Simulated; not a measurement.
# GdZn2: parallel and opposed starts, part 2 of 2

A self-consistent run ends on one state, which hangs on the start. Several orders of GdZn2 are therefore started and their energies compared.

Plane-wave spin-polarised DFT; first run at PBEsol with U = 6 eV on Gd f; each input names its own settings.

So far, largest site moment (μB): step 2 (order 1, typed as ferro ++) 7.21; step 3 (start 2: antiferro +−) 7.14; step 4 (order 3, typed as antiferro q=(0,0,1/2) +−+−) 7.16; step 5 (start 4: antiferro q=(1/2,1/2,1/2) +−−+) 7.16.

## Step 6: Start 5: antiferro q=(0,1/2,1/2) +−−+

Level of this step: PBEsol with U = 6 eV on Gd f; plane-wave spin-polarised DFT, collinear, default PAW files, self-consistent single point.

The cell is doubled to 12 atoms to hold this order.

This run holds the same structure in another cell (a 11.331 → 5.666 Å, b 7.591 → 11.331 Å, c 7.129 → 4.465 Å, α 90.0 → 66.8°, β 51.0 → 113.2°, γ 47.9 → 95.9°).

Contents of input.yaml:

```yaml
crystal:
  lattice:
    - [-2.232729125, 3.56464633, 3.79564344]
    - [4.46545825, -7.12929266, 7.59128688]
    - [4.46545825, 0.0, 0.0]
  atoms:
    - { symbol: Gd, position: [0.21750602, 0.85875301, 0.75], spin: 7.0 }
    - { symbol: Gd, position: [0.21750602, 0.35875301, 0.75], spin: -7.0 }
    - { symbol: Gd, position: [0.78249398, 0.14124699, 0.25], spin: -7.0 }
    - { symbol: Gd, position: [0.78249398, 0.64124699, 0.25], spin: 7.0 }
    - { symbol: Zn, position: [0.38030185, 0.14441921, 0.54573172] }
    - { symbol: Zn, position: [0.38030185, 0.64441921, 0.54573172] }
    - { symbol: Zn, position: [0.61969815, 0.85558079, 0.45426828] }
    - { symbol: Zn, position: [0.61969815, 0.35558079, 0.45426828] }
    - { symbol: Zn, position: [0.21116158, 0.05984907, 0.04573172] }
    - { symbol: Zn, position: [0.21116158, 0.55984907, 0.04573172] }
    - { symbol: Zn, position: [0.78883842, 0.94015093, 0.95426828] }
    - { symbol: Zn, position: [0.78883842, 0.44015093, 0.95426828] }
magnetization:
  spin_polarized: true
kpoints:
  mp_grid: { grid: [10, 5, 10] }
hamiltonian:
  xc: pbesol
  hubbard:
    sites: [{ species: Gd, l: f, u_eff: 6.0 }]
    projectors: ortho-atomic
scf:
  occupations: { method: fermi_dirac, width: 0.1 }
  lower_state_search: "off"
checkpoint:
  write: ground.run
  compress: false
  write_wavefunctions: false
  write_every: 100000
```

Launch:

```
dft run input.yaml --threads 8 --pin off --max-ram 15360MiB --backend cpu --events-out ev --progress --plain --runs-dir out
```

Numbers of over 12 decimals in the logs are rounded to 6 here.

The program printed:

```text
[...]
Crystal: 12 atoms, lattice volume = 241.673 Å³
Basis set: ecut = 420 eV, 4757 PW (Γ)
Bands: 118, of which v1, the nominal top of the filled ones, is band 84 counted from 1 (83 counted from 0)
Symmetry: 4 space group operations
[...]
k-points: 141 of 500
[...]
Starting moments: Σ|m| = 28 μB on 4 of 12 sites
[...]
Free energy (F): -63163.132750 eV
[...]
Internal energy: -63162.823956 eV  (E = F + TS)
E sigma→0 (E₀):  -63162.978353 eV
Entropy (-TS):   -0.308794 eV (-25.733 meV/atom)
Fermi energy:    11.880290 eV
[...]
Occupation matrices written to <dir>
[key lines of the parts left out:]
SCF converged after 14 iterations
Magnetization: 0.0000 μB (84.0000 up, 84.0000 down)
```

Run time: 79 s. Hardware: 8 threads of Arm Neoverse V1, shared host; peak memory 6 GiB.

The run ends antiferromagnetic, with moments up to 7.17 μB, 3.64 meV an atom above the first run in free energy.

## Step 7: Start 6: antiferro q=(0,1/2,0) +−+−

This order needs a doubled cell of 12 atoms.

This run holds the same structure in another cell (c 4.465 → 5.666 Å, α 66.8 → 133.6°, β 113.2 → 102.0°).

input.yaml, the sections that differ from step 6:

```yaml
crystal:
  lattice:
    - [-2.232729125, 3.56464633, 3.79564344]
    - [4.46545825, -7.12929266, 7.59128688]
    - [2.232729125, 3.56464633, -3.79564344]
  atoms:
    - { symbol: Gd, position: [0.21750602, 0.23375301, 0.75], spin: 7.0 }
    - { symbol: Gd, position: [0.21750602, 0.73375301, 0.75], spin: -7.0 }
    - { symbol: Gd, position: [0.78249398, 0.26624699, 0.25], spin: 7.0 }
    - { symbol: Gd, position: [0.78249398, 0.76624699, 0.25], spin: -7.0 }
    - { symbol: Zn, position: [0.38030185, 0.41728507, 0.54573172] }
    - { symbol: Zn, position: [0.38030185, 0.91728507, 0.54573172] }
    - { symbol: Zn, position: [0.61969815, 0.08271493, 0.45426828] }
    - { symbol: Zn, position: [0.61969815, 0.58271493, 0.45426828] }
    - { symbol: Zn, position: [0.21116158, 0.08271493, 0.04573172] }
    - { symbol: Zn, position: [0.21116158, 0.58271493, 0.04573172] }
    - { symbol: Zn, position: [0.78883842, 0.41728507, 0.95426828] }
    - { symbol: Zn, position: [0.78883842, 0.91728507, 0.95426828] }
# magnetization, kpoints, hamiltonian, scf, checkpoint: as in step 6
```

The program printed:

```text
[...]
Crystal: 12 atoms, lattice volume = 241.673 Å³
Basis set: ecut = 420 eV, 4723 PW (Γ)
Bands: 118, of which v1, the nominal top of the filled ones, is band 84 counted from 1 (83 counted from 0)
Symmetry: 4 space group operations
[...]
k-points: 141 of 500
[...]
Starting moments: Σ|m| = 28 μB on 4 of 12 sites
[...]
Free energy (F): -63163.121127 eV
[...]
Internal energy: -63162.811041 eV  (E = F + TS)
E sigma→0 (E₀):  -63162.966084 eV
Entropy (-TS):   -0.310086 eV (-25.841 meV/atom)
Fermi energy:    11.892099 eV
[...]
Occupation matrices written to <dir>
[key lines of the parts left out:]
SCF converged after 18 iterations
Magnetization: 0.0000 μB (84.0000 up, 84.0000 down)
```

The job ended after 1.8 min (8 threads; peak memory 6 GiB; 14 min of CPU time).

The run ends antiferromagnetic, with moments up to 7.17 μB, 4.61 meV an atom above the first run in free energy.

## Step 8: Ranking

Lowest of the starts tried; no proof of the ground state. Ranking, by row:

| typed order | final state | order kept | energy over the lowest (meV an atom) | energy (meV a magnetic atom) | largest moment (μB) | net moment (μB a cell) | atoms |
| --- | --- | --- | --- | --- | --- | --- | --- |
| ferro ++ | ferromagnetic | yes | 0 | 0 | 7.208 | 15.27 | 6 |
| antiferro q=(0,1/2,1/2) +--+ | antiferromagnetic | yes | 3.637 | 10.91 | 7.175 | 0 | 12 |
| antiferro q=(0,1/2,0) +-+- | antiferromagnetic | yes | 4.606 | 13.82 | 7.167 | 0 | 12 |
| antiferro q=(1/2,1/2,1/2) +--+ | antiferromagnetic | yes | 5.128 | 15.38 | 7.162 | 0 | 12 |
| antiferro q=(0,0,1/2) +-+- | antiferromagnetic | yes | 5.446 | 16.34 | 7.159 | 0 | 12 |
| antiferro +- | antiferromagnetic | yes | 7.068 | 21.2 | 7.145 | 0 | 6 |

## Step 9: Outcome

- lowest state found: ferromagnetic (typed ferro ++)
- largest site moment in that state: 7.21 μB
- net moment a cell in that state: 15.3 μB
- next state: antiferromagnetic, 10.9 meV a magnetic atom higher

**Reading.** Of the runs that finished, the ferromagnetic state from the start «ferro ++» lies lowest, with moments up to 7.21 μB, 11 meV a magnetic atom below the next, an antiferromagnetic state. The moments on Gd change by no more than 1 % between the orders, so they keep their size.

What this leaves open: Only free energies at a smearing of 0.1 eV are compared; with states at the Fermi level the differences shift at zero width. Only 6 distinct end states were reached, which is no proof of the ground state: further patterns and wavevectors are not in the ranking. The cell is a computed entry of a database, at its computed volume; whether it is the phase that this substance takes at low temperature was not checked, so the results belong to this structure alone. The program's own search for lower states was off in the run that this rests on. The 4f shell is half filled, so it carries no orbital moment to first order.

[Logs and program files are shortened in this print: banners, set-up blocks, solver, clock and traceback lines can be left out without a mark of their own.]

[Logs are printed without paths, hosts, clocks, repeated set-up lines and the standing remarks that a program may print on its own settings, such as how far it seeks lower states.]

[Hosts, paths, dates, database ids (printed as entryN), source tags and the programs' standing remarks are cut or masked in the printed files.]

[Where a cell is said to come from a database of computed structures, the database is the Materials Project.]
